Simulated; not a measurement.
# Quasiparticle gap of As2S3 (layers cut from the bulk crystal)

How far does one-shot GW move the PBE gap of As2S3 (layers cut from the bulk crystal)?

Calculated with an electronic-structure code; PBE, then G0W0 on it, plane waves, PAW.

### 1. Starting point

The cell holds 10 atoms: 6 S and 4 As. Its edges and angles: a = 5.758 Å, b = 8.717 Å, c = 32.200 Å, α = 90.0°, β = 90.0°, γ = 89.9°. It derives from As2S3. Vacuum lies along c.

The start is a generated structure, not a measured one. At the settings of the band run the largest force is still 0.06 eV/Å. The Coulomb interaction is cut off across the vacuum.

### 2. Relaxation

A relaxation at this level of theory: leftover forces would pass straight into the levels.

This step: DFT, PBE-D3(BJ), plane waves, PAW; PAW set soft_1.

The input, input.yaml:

```yaml
crystal:
  lattice:
    - [5.7577, 0.0, 0.0]
    - [0.0211472454, 8.7168743483, 0.0]
    - [0.0, 0.0, 32.2]
  atoms:
    - { symbol: S, position: [0.31075044, 0.77483024, 0.4610664899] }
    - { symbol: S, position: [0.05701431, 0.2753013, 0.4619700621] }
    - { symbol: As, position: [0.95509744, 0.87477902, 0.4748617679] }
    - { symbol: As, position: [0.41257913, 0.37426924, 0.4759647856] }
    - { symbol: S, position: [0.80930828, 0.6493313, 0.498874318] }
    - { symbol: S, position: [0.55713654, 0.14949103, 0.501104532] }
    - { symbol: As, position: [0.46575431, 0.72951533, 0.5247060867] }
    - { symbol: As, position: [0.90404855, 0.22692591, 0.5257970202] }
    - { symbol: S, position: [0.01227763, 0.98170595, 0.5383532949] }
    - { symbol: S, position: [0.3555549, 0.48630897, 0.5389335101] }
  periodic: [true, true, false]
kpoints:
  mp_grid: { grid: [4, 2, 1] }
hamiltonian:
  xc: pbe
  dispersion: d3bj
  pseudopotentials: { kind: paw, paw: { folder: soft_1 } }
scf:
  occupations: { method: fermi_dirac, width: 0.02 }
relax:
  f_tol: 0.01
  max_steps: 100
  cell: {}
```

Launch:

```
> dft run input.yaml --threads 4 --pin off --max-ram 17510MiB --backend cpu --events-out ev --progress --plain --runs-dir out
```

Numbers of over 12 decimals in the logs are rounded to 6 here.

Log:

```text
Engine: dft, aarch64-unknown-linux-gnu
Pseudopotentials: kind: paw
Pseudopotential: S, paw, valence charge 6, recommended cutoff 420 eV (normal), soft_1/S.paw
Pseudopotential: As, paw, valence charge 15, recommended cutoff 420 eV (normal), soft_1/As.paw
Functional definition: PBE
  parameter kappa = 0.804
  parameter beta = 0.066725
  exchange = pbe_x(kappa = kappa, mu = beta*pi^2/3)
  correlation = pbe_c(beta = beta)
Crystal: 10 atoms, lattice volume = 1616.091 Å³
Basis set: ecut = 420 eV, 31631 PW (Γ), exchange–correlation on 80×120×432 points (8 copies of the dense FFT grid, shifted against one another)
Bands: 58, of which v1, the nominal top of the filled ones, is band 48 counted from 1 (47 counted from 0)
Symmetry: 1 space group operations
Space group: P1 (ITA 1), of the structure as read, at distance tolerance 1.2e-4 Å
k-points: 6 of 8 (time reversal used)
Non-local potential: S, projectors of the file, l = 0: 2, l = 1: 2, l = 2: 1
Non-local potential: As, projectors of the file, l = 0: 2, l = 1: 2, l = 2: 3, l = 3: 1
PAW form: soft (Blöchl's): semilocal exchange-correlation on the pseudo side does not see the compensation charge
PAW one-centre angular grid: S, 110 points (default); XC on 64 Gauss nodes
PAW one-centre angular grid: As, 590 points (default); XC on 64 Gauss nodes
Initial density: superposition of atomic densities (neutral atoms: chi_scale 0, normalization atom)
Initial wavefunctions: pseudopotential atomic-orbital guess
Functional: x = pbe(κ = 0.804, μ = 0.219515), c = pbe(β = 0.066725)
SCF iter   1: F=—  HF=-24841.378206 eV  |F-HF|=—  |Δ(HF+E_count)|=         —  Δρ=1.59e-2  dr2=5.61e0  ethr=3.10e-3  ⟨swp⟩=10.5  Hψ=1832  notcnv=0
preconditioner: auto → Resta (q_TF=auto, 1.704 Å⁻¹)  ε∞=1.5  [insulator: Δε(μ)=2.799 eV  Ē_g=9.327 eV  σ=0.020 eV  W_gap=1.00  n_scr=134 (ndim 8)  ℏωp=6.9 eV  f_vac=0.807  D(μ)=0.00/eV (n_scr^D=0)  ε∞_Penn≈1.5  vacuum switching on, ρ_ref=6.3e-3 e/Å³]
SCF iter   2: F=—  HF=-24840.091879 eV  |F-HF|=—  |Δ(HF+E_count)|=    1.29e0  Δρ=7.41e-3  dr2=7.60e-1  ethr=3.10e-3  ⟨swp⟩=3.8  Hψ=660  notcnv=0  defer=22
SCF iter   3: F=—  HF=-24839.951084 eV  |F-HF|=—  |Δ(HF+E_count)|=   1.41e-1  Δρ=3.53e-3  dr2=1.32e-1  ethr=7.91e-4  ⟨swp⟩=4.2  Hψ=722  notcnv=0  defer=22
SCF iter   4: F=—  HF=-24839.946230 eV  |F-HF|=—  |Δ(HF+E_count)|=   4.85e-3  Δρ=1.23e-3  dr2=2.03e-2  ethr=1.38e-4  ⟨swp⟩=3.0  Hψ=574  notcnv=0  defer=22
SCF iter   5: F=—  HF=-24839.947756 eV  |F-HF|=—  |Δ(HF+E_count)|=   1.53e-3  Δρ=4.61e-4  dr2=2.04e-2  ethr=2.12e-5  ⟨swp⟩=4.8  Hψ=707  notcnv=0  defer=22
SCF iter   6: F=—  HF=-24839.945032 eV  |F-HF|=—  |Δ(HF+E_count)|=   2.72e-3  Δρ=9.04e-5  dr2=1.23e-4  ethr=2.12e-5  ⟨swp⟩=3.0  Hψ=480  notcnv=0  defer=22
SCF iter   7: F=—  HF=-24839.945105 eV  |F-HF|=—  |Δ(HF+E_count)|=   7.33e-5  Δρ=5.99e-5  dr2=4.55e-5  ethr=1.28e-7  ⟨swp⟩=3.0  Hψ=707  notcnv=0  defer=22
SCF iter   8: F=—  HF=-24839.945044 eV  |F-HF|=—  |Δ(HF+E_count)|=   6.14e-5  Δρ=2.75e-5  dr2=2.48e-5  ethr=4.74e-8  ⟨swp⟩=3.2  Hψ=805  notcnv=0  defer=22
SCF iter   9: F=—  HF=-24839.945042 eV  |F-HF|=—  |Δ(HF+E_count)|=   1.85e-6  Δρ=7.17e-6  dr2=1.92e-6  ethr=2.58e-8  ⟨swp⟩=2.2  Hψ=449  notcnv=0  defer=22
SCF iter  10: F=—  HF=-24839.945042 eV  |F-HF|=—  |Δ(HF+E_count)|=   1.91e-7  Δρ=3.06e-6  dr2=2.10e-7  ethr=2.00e-9  ⟨swp⟩=3.2  Hψ=694  notcnv=0  defer=22
SCF iter  11: F=-24839.945042 eV  HF=-24839.945042 eV  |F-HF|=1.29e-8  |Δ(HF+E_count)|=   7.52e-8  Δρ=1.21e-6  dr2=2.43e-8  ethr=1.04e-10  ⟨swp⟩=6.2  Hψ=1419  notcnv=0
SCF 1 converged in 11 iterations: F = -24839.945042 eV  dr2 = 2.43e-8
  greatest PAW one-centre occupation: 0.999 electrons in one spin orbital (limit 2), on the As atom at site 3 (counted from 0), in its partial waves of l = 2
relax step   1: F+E_penalty+E_count = -24839.94504202 eV  Δ(F+E_penalty+E_count) = +0.000e0 eV  max|allowed force component| = 3.054e-1 eV/Å  Δτ_max = 0.0000 Å  P = +0.722 N/m  Ω = 1616.091 Å³  fix = [c, alpha, beta]  reactions: c +0.000 N/m; alpha +0.000, beta +0.000 N/m/rad  (11 SCF iters, dr2 threshold 1.00e-7 eV, accepted)
[... from here on, the SCF cycles and remarks between the steps are left out ...]
relax step   2: F+E_penalty+E_count = -24839.97009231 eV  Δ(F+E_penalty+E_count) = -2.505e-2 eV  max|allowed force component| = 1.465e-1 eV/Å  Δτ_max = 0.0332 Å  P = +0.232 N/m  Ω = 1626.513 Å³  energy of the carried Pulay correction = -2.016e-4 eV  fix = [c, alpha, beta]  reactions: c +0.000 N/m; alpha -0.000, beta +0.000 N/m/rad  (7 SCF iters, dr2 threshold 1.00e-6 eV, accepted)
relax step   3: F+E_penalty+E_count = -24839.97801664 eV  Δ(F+E_penalty+E_count) = -7.924e-3 eV  max|allowed force component| = 4.504e-2 eV/Å  Δτ_max = 0.0547 Å  P = -0.037 N/m  Ω = 1638.373 Å³  energy of the carried Pulay correction = -4.294e-4 eV  fix = [c, alpha, beta]  reactions: c -0.000 N/m; alpha +0.000, beta -0.000 N/m/rad  (7 SCF iters, dr2 threshold 1.00e-6 eV, accepted)
relax step   4: F+E_penalty+E_count = -24839.97941650 eV  Δ(F+E_penalty+E_count) = -1.400e-3 eV  max|allowed force component| = 8.499e-3 eV/Å  Δτ_max = 0.0168 Å  P = -0.022 N/m  Ω = 1632.399 Å³  energy of the carried Pulay correction = -3.149e-4 eV  fix = [c, alpha, beta]  reactions: c +0.000 N/m; alpha +0.000, beta -0.000 N/m/rad  (7 SCF iters, dr2 threshold 1.27e-7 eV, accepted)
relax step   5: F+E_penalty+E_count = -24839.97986721 eV  Δ(F+E_penalty+E_count) = -4.507e-4 eV  max|allowed force component| = 1.175e-2 eV/Å  Δτ_max = 0.0125 Å  P = -0.014 N/m  Ω = 1628.305 Å³  energy of the carried Pulay correction = -2.361e-4 eV  fix = [c, alpha, beta]  reactions: c +0.000 N/m; alpha -0.000, beta +0.000 N/m/rad  (11 SCF iters, accepted)
relax step   6: F+E_penalty+E_count = -24839.97922013 eV  Δ(F+E_penalty+E_count) = +6.471e-4 eV  max|allowed force component| = 4.633e-2 eV/Å  Δτ_max = 0.0190 Å  P = -0.006 N/m  Ω = 1626.315 Å³  energy of the carried Pulay correction = -1.978e-4 eV  fix = [c, alpha, beta]  (8 SCF iters, dr2 threshold 8.63e-9 eV, rejected (line search))
relax step   7: F+E_penalty+E_count = -24839.98007334 eV  Δ(F+E_penalty+E_count) = -2.061e-4 eV  max|allowed force component| = 3.390e-3 eV/Å  Δτ_max = 0.0081 Å  P = -0.002 N/m  Ω = 1626.994 Å³  energy of the carried Pulay correction = -2.108e-4 eV  fix = [c, alpha, beta]  reactions: c -0.000 N/m; alpha -0.000, beta +0.000 N/m/rad  (11 SCF iters, accepted)
relax step   8: F+E_penalty+E_count = -24839.98034550 eV  Δ(F+E_penalty+E_count) = -2.722e-4 eV  max|allowed force component| = 3.367e-3 eV/Å  Δτ_max = 0.0000 Å  P = -0.001 N/m  Ω = 1626.994 Å³  fix = [c, alpha, beta]  reactions: c -0.000 N/m; alpha -0.000, beta +0.000 N/m/rad  stress off target by 9.91e-3 N/m on what of the cell is left free  SCF on the basis re-selected at this cell (its energy is not comparable with the rows above)  (10 SCF iters)
basis re-selected at this cell: Δ(F+E_penalty+E_count) = -2.722e-4 eV, ΔP = +0.001 N/m vs the last step (what re-selecting the basis moved, of the pressure what is left beyond the Pulay correction that the steps carried, after the strain that the cell walked since its last selection, with what the two solves' SCF thresholds leave and, on support functions, any second-order correction that the steps lacked; it is no m [...]
SCF converged after 10 iterations
Free energy (F): -24839.980345 eV
Harris-Foulkes:  -24839.980345 eV  (|F-HF|=2.53e-9)
Internal energy: -24839.980345 eV  (E = F + TS)
E sigma→0 (E₀):  -24839.980345 eV
Fermi energy:    -4.524926 eV
--- Per-component energies (eV) ---
  E_band       = -2286.454260
  E_kinetic    = 1010.218460
  E_local      = -124238.973772  (includes V_loc(G=0)·N_el)
  E_nonlocal   = -1360.387807
  E_hartree    = 61797.007003
  E_xc         = -807.806793
  E_vxc        = -780.887654  (∫ρ·V_xc dr)
  E_paw        = -11706.537400  (= ΣΔE_a)
  E_vpaw       = -510.437334  (= ΣTr[D̂ρ^β])
  E_aug_tail   = -0.000028  (compensation charges beyond the density's cutoff)
  E_ewald      = 50468.300386
  E_disp       = -1.800396  (pairwise vdW)
  E_smearing   = -0.000000  (= −TS)
  E_closure    = -0.000000  (closes the sum)
  Σ components = -24839.980345   (vs F -24839.980345, Δ=0.00e0)
--- Forces (eV/Å), atoms counted from 1 ---
  atom   1  S     -0.00207423     0.00103409    -0.00068737
  atom   2  S      0.00181876     0.00173618    -0.00180746
  atom   3  As     0.00240261     0.00016632    -0.00292566
  atom   4  As    -0.00206997    -0.00078388    -0.00222697
  atom   5  S      0.00144648    -0.00090667     0.00095563
  atom   6  S     -0.00102176     0.00023455    -0.00147598
  atom   7  As    -0.00145565    -0.00028499     0.00336730
  atom   8  As     0.00013508    -0.00142616     0.00301417
  atom   9  S      0.00170011     0.00005430     0.00102987
  atom  10  S     -0.00088122     0.00017653     0.00075616
  max |Σ_I F_I| component: 3.05e-7 eV/Å
--- 2D stress c σ (N/m, compression-positive) ---
        0.006946       0.000005      -0.000000
        0.000005      -0.009906      -0.000000
       -0.000000      -0.000000       0.000000
  P = ½ c Tr σ = -0.0015 N/m
--- Relaxed structure (7 steps of the walk, 6 accepted, 1 SCFs on fresh bases) ---
  F+E_penalty+E_count = -24839.98034550 eV   max|allowed force component| = 3.367e-3 eV/Å   (the final SCF, on the basis selected at the relaxed cell)
  cell:  # Å, volume = 1626.9939 Å³
    - [5.867095, -0.0055457, 0]
    - [0.013153, 8.612045, 0]
    - [0, 0, 32.2]
  atoms:
    - { symbol: S, position: [0.305973, 0.771151, 0.460596] }
    - { symbol: S, position: [0.061859, 0.270540, 0.460935] }
    - { symbol: As, position: [0.957811, 0.876993, 0.475705] }
    - { symbol: As, position: [0.409983, 0.376512, 0.475907] }
    - { symbol: S, position: [0.805683, 0.647510, 0.499204] }
    - { symbol: S, position: [0.562032, 0.147569, 0.499899] }
    - { symbol: As, position: [0.465604, 0.732318, 0.524534] }
    - { symbol: As, position: [0.903089, 0.231580, 0.524937] }
    - { symbol: S, position: [0.015349, 0.983442, 0.539982] }
    - { symbol: S, position: [0.352139, 0.484843, 0.539933] }
```

It took 1.7 min on 4 threads of Arm Neoverse V1, shared host; peak memory 2 GiB; 6.1 min of CPU time.

Step by step:

```tsv
step	energy less that of the first step (eV)	largest force component (eV/Å)	volume (Å³)
1	0.0000	0.3054	1616.09
2	-0.0251	0.1465	1626.51
3	-0.0330	0.0450	1638.37
4	-0.0344	0.0085	1632.40
5	-0.0348	0.0117	1628.30
6	-0.0342	0.0463	1626.31
7	-0.0350	0.0034	1626.99
8*	-0.0353	0.0034	1626.99
```

Relaxation steps marked * repeat the geometry before them on a plane-wave basis chosen anew for their cell, so energy and pressure can jump there. Relaxation step 6 was tried and not accepted.

```tsv
cell as run	before	after	change
a (Å)	5.758	5.867	+1.9 %
b (Å)	8.717	8.612	-1.2 %
γ (°)	89.86	89.97	+0.1 %
```

The atoms that moved most (Å, along periodic axes as changes of fractional coordinates times the final cell, across vacuum about the mean position):

```tsv
atom	dx	dy	dz	length
S2	0.028	-0.041	-0.033	0.060
S9	0.018	0.015	0.052	0.057
S6	0.029	-0.017	-0.039	0.051
As8	-0.006	0.040	-0.028	0.049
S1	-0.028	-0.032	-0.015	0.045
S10	-0.020	-0.013	0.032	0.040
As3	0.016	0.019	0.027	0.037
S5	-0.021	-0.016	0.011	0.028
```

The relaxed structure:

```cif
data_structure
_symmetry_space_group_name_H-M 'P 1'
_symmetry_Int_Tables_number 1
_cell_length_a 5.8671
_cell_length_b 8.6121
_cell_length_c 32.2000
_cell_angle_alpha 90.000
_cell_angle_beta 90.000
_cell_angle_gamma 89.967
_cell_volume 1626.99
loop_
_atom_site_label
_atom_site_type_symbol
_atom_site_fract_x
_atom_site_fract_y
_atom_site_fract_z
_atom_site_occupancy
S1 S 0.30597 0.77115 0.46060 1
S2 S 0.06186 0.27054 0.46093 1
As3 As 0.95781 0.87699 0.47571 1
As4 As 0.40998 0.37651 0.47591 1
S5 S 0.80568 0.64751 0.49920 1
S6 S 0.56203 0.14757 0.49990 1
As7 As 0.46560 0.73232 0.52453 1
As8 As 0.90309 0.23158 0.52494 1
S9 S 0.01535 0.98344 0.53998 1
S10 S 0.35214 0.48484 0.53993 1
```

### 3. The PBE band structure

Levels along a band path, at the cheap level, show where the edges lie and whether the meshes to come will hold them.

This step: DFT, PBE, plane waves, PAW; PAW set soft_1.

The cell differs from the one that the last finished run ended in (c 32.200 → 28.300 Å).

The input, input.yaml:

```yaml
crystal:
  lattice:
    - [5.8670949069, -0.0055456999, 0.0]
    - [0.0131531213, 8.6120453409, 0.0]
    - [0.0, 0.0, 28.3]
  atoms:
    - { symbol: S, position: [0.3059733602, 0.7711506235, 0.4548372078] }
    - { symbol: S, position: [0.0618591144, 0.270539523, 0.4552225874] }
    - { symbol: As, position: [0.9578112768, 0.8769933328, 0.4720284003] }
    - { symbol: As, position: [0.4099828335, 0.376512334, 0.4722576908] }
    - { symbol: S, position: [0.8056826654, 0.6475102127, 0.4987652584] }
    - { symbol: S, position: [0.5620317576, 0.1475689086, 0.4995567702] }
    - { symbol: As, position: [0.4656035102, 0.7323182814, 0.5275858477] }
    - { symbol: As, position: [0.9030887977, 0.2315797138, 0.5280450247] }
    - { symbol: S, position: [0.0153490703, 0.9834420927, 0.5451627922] }
    - { symbol: S, position: [0.3521391439, 0.4848432675, 0.5451068032] }
  periodic: [true, true, false]
kpoints:
  mp_grid: { grid: [4, 2, 1] }
  band_path:
    path: [[0, 0, 0], [0.5, 0, 0], [0.5, 0.5, 0], [0, 0.5, 0], [0, 0, 0]]
    npoints: 10
hamiltonian:
  xc: pbe
  pseudopotentials: { kind: paw, paw: { folder: soft_1 } }
scf:
  occupations: { method: fermi_dirac, width: 0.02 }
  n_extra_bands: 7
output:
  eigenvalues: true
  forces: true
  stress: true
  write_density: true
  write_potential: true
  elf: true
  volumetric_format: npy
```

Log:

```text
[...]
Crystal: 10 atoms, lattice volume = 1429.936 Å³
Basis set: ecut = 420 eV, 27981 PW (Γ), exchange–correlation on 80×120×384 points (8 copies of the dense FFT grid, shifted against one another)
Bands: 55, of which v1, the nominal top of the filled ones, is band 48 counted from 1 (47 counted from 0)
Symmetry: 1 space group operations
[...]
k-points: 6 of 8 (time reversal used)
[...]
SCF iter   1: F=—  HF=-24839.657139 eV  |F-HF|=—  |Δ(HF+E_count)|=         —  Δρ=1.69e-2  dr2=5.76e0  ethr=3.10e-3  ⟨swp⟩=10.7  Hψ=1732  notcnv=0
[...]
SCF iter  10: F=-24838.179959 eV  HF=-24838.179958 eV  |F-HF|=5.71e-9  |Δ(HF+E_count)|=   2.97e-8  Δρ=2.02e-6  dr2=6.78e-8  ethr=1.04e-10  ⟨swp⟩=24.2  Hψ=3712  notcnv=0
SCF 1 converged in 10 iterations: F = -24838.179959 eV  dr2 = 6.78e-8
[...]
NSCF: frozen V_eff on 41 k-points
WARN: The output density's exchange-correlation potential varies sharply where the density is thin. Do not read a vacuum level from v_tot or v_xc, or from such a field of the output density. On a cell that repeats whose density bears no net charge and no dipole along the vacuum's axis use v_es (v_loc + v_h of the components); under efield.dipole_correction with no amplitude use v_es + v_field, which holds any externa [...]
SCF converged after 10 iterations
Free energy (F): -24838.179959 eV
[...]
Internal energy: -24838.179959 eV  (E = F + TS)
E sigma→0 (E₀):  -24838.179959 eV
Fermi energy:    -4.524919 eV
[...]
--- Forces (eV/Å), atoms counted from 1 ---
  atom   1  S     -0.00837297    -0.00187710    -0.05769434
  atom   2  S      0.00819384    -0.00100784    -0.05840406
  atom   3  As     0.00348840    -0.00466901    -0.03515779
  atom   4  As    -0.00322277    -0.00559835    -0.03405808
  atom   5  S     -0.01909191     0.01875194    -0.00156170
  atom   6  S      0.01954231     0.01994005    -0.00277309
  atom   7  As     0.00132565    -0.01666818     0.03569164
  atom   8  As    -0.00270324    -0.01773423     0.03595722
  atom   9  S     -0.00886878     0.00443632     0.05915330
  atom  10  S      0.00971149     0.00434001     0.05883296
  max |Σ_I F_I| component: 8.64e-5 eV/Å
--- 2D stress c σ (N/m, compression-positive) ---
        0.635229      -0.000160       0.000000
       -0.000160       0.637699       0.000000
        0.000000       0.000000       0.000000
  P = ½ c Tr σ = 0.6365 N/m
--- Band table (eV; the first three rows and the last of 6) ---
  k-point 0: bands = [... 44 lower, -6.6354, -6.4013, -5.9744, -5.7945, -3.1892, -2.9991, -2.7900, -2.6526, ... 3 higher]
  k-point 1: bands = [... 44 lower, -6.2229, -6.2184, -5.9322, -5.9266, -3.1342, -3.1266, -2.7918, -2.7866, ... 3 higher]
  k-point 2: bands = [... 44 lower, -6.6548, -6.3075, -6.0230, -5.6252, -3.2968, -3.0603, -2.8771, -2.5701, ... 3 higher]
  k-point 5: bands = [... 44 lower, -6.6154, -6.6148, -6.0162, -6.0124, -3.2999, -3.2945, -2.9448, -2.9419, ... 3 higher]
```

Run time: 70 s. Hardware: 4 threads; peak memory 3.3 GiB.

Numbers from this step:

```yaml
filled_bands: 48
gap: 2.175 eV
valence_top_at: k = (0.300, 0.000, 0.000)
conduction_bottom_at: X
least_direct_gap: 2.210 eV
cell_height: 28.3 Å
thickness_between_outer_atoms: 2.556 Å
ionisation_potential_top_face: 5.604 eV
electron_affinity_top_face: 3.429 eV
```

The gap is indirect, with the least direct gap 0.03 eV higher.

Electronic bands along the path, in eV, zero at the top of the highest nominally filled band:

```tsv
point	band 45	band 46	band 47	band 48	band 49	band 50	band 51	band 52
Γ	-1.02	-0.79	-0.36	-0.18	2.43	2.62	2.83	2.96
halfway	-1.04	-0.69	-0.41	-0.01	2.32	2.56	2.74	3.05
X	-0.97	-0.83	-0.41	-0.03	2.17	2.55	2.70	3.01
halfway	-0.96	-0.92	-0.48	-0.14	2.25	2.52	2.64	2.76
S	-1.00	-1.00	-0.40	-0.40	2.32	2.32	2.67	2.67
halfway	-0.79	-0.78	-0.43	-0.43	2.27	2.28	2.73	2.74
Y	-0.61	-0.60	-0.32	-0.31	2.48	2.49	2.82	2.83
halfway	-0.78	-0.72	-0.33	-0.25	2.35	2.61	2.86	3.02
Γ	-1.02	-0.79	-0.36	-0.18	2.43	2.62	2.83	2.96
```

Electrostatic potential energy in the ca plane at fractional y = 0.148, with atoms of S within 0.2 Å of it. With pseudopotentials it is smooth inside the atoms' cores, unlike the true potential.

Values in eV, 9 rows by 16 columns, each cell a mean:
```
  0   0   0   0   0   0   0  -2  -4 -16 -19  -3   0   0   0   0
  0   0   0   0   0   0   0   0  -2 -13 -15  -3   0   0   0   0
  0   0   0   0   0   0   0   0  -6 -16  -5  -1   0   0   0   0
  0   0   0   0   0   0   0   0 -15 -22  -6   0   0   0   0   0
  0   0   0   0   0   0   0  -1 -13 -21  -4   0   0   0   0   0
  0   0   0   0   0   0   0   0  -4  -7   0   0   0   0   0   0
  0   0   0   0   0   0   0  -1  -1  -1   0   0   0   0   0   0
  0   0   0   0   0   0   0  -2  -3  -2  -2  -1   0   0   0   0
  0   0   0   0   0   0   0  -4  -5  -8 -10  -2   0   0   0   0
```
Columns run along c (16.0 Å, from fractional 0.18 to 0.75 of the cell; values clipped at the 3rd and 97th percentile), rows up along a (5.9 Å). Atoms in or near the plane, at fractional coordinates: S at (0.50, 0.56).

ELF in the ca plane at fractional y = 0.148, with atoms of S within 0.2 Å of it. It is the smooth field of the valence electrons, not physical close to the nuclei.

Values, 9 rows by 16 columns, each cell a mean:
```
0.00 0.00 0.00 0.00 0.00 0.02 0.20 0.49 0.34 0.40 0.54 0.21 0.01 0.00 0.00 0.00
0.00 0.00 0.00 0.00 0.00 0.00 0.03 0.06 0.19 0.47 0.42 0.16 0.01 0.00 0.00 0.00
0.00 0.00 0.00 0.00 0.00 0.00 0.00 0.17 0.71 0.75 0.39 0.05 0.00 0.00 0.00 0.00
0.00 0.00 0.00 0.00 0.00 0.00 0.01 0.41 0.81 0.36 0.70 0.09 0.00 0.00 0.00 0.00
0.00 0.00 0.00 0.00 0.00 0.00 0.01 0.23 0.73 0.63 0.81 0.14 0.00 0.00 0.00 0.00
0.00 0.00 0.00 0.00 0.00 0.00 0.01 0.04 0.30 0.63 0.39 0.02 0.00 0.00 0.00 0.00
0.00 0.00 0.00 0.00 0.00 0.01 0.14 0.38 0.19 0.06 0.05 0.03 0.00 0.00 0.00 0.00
0.00 0.00 0.00 0.00 0.00 0.03 0.39 0.83 0.63 0.13 0.23 0.09 0.01 0.00 0.00 0.00
0.00 0.00 0.00 0.00 0.00 0.03 0.41 0.84 0.67 0.36 0.50 0.15 0.01 0.00 0.00 0.00
```
Columns run along c (16.0 Å, from fractional 0.18 to 0.75 of the cell), rows up along a (5.9 Å). Atoms in or near the plane, at fractional coordinates: S at (0.50, 0.56).

(Continued in part 2 of 2.)

[Paths, hosts, dates, memory and timing lines, banners, echoed tables and standing remarks are left out of the program output.]

[Logs are printed without paths, hosts, clocks, repeated set-up lines and the standing remarks that a program may print on its own settings, such as how far it seeks lower states.]

[Runs of the session that timed out or met a known fault of the program may be left out.]

[Cells called generated may have been cut or substituted from an entry of the Crystallography Open Database or the Materials Project.]

[Hosts, paths, dates, database ids (printed as entryN), source tags and the programs' standing remarks are cut or masked in the printed files.]
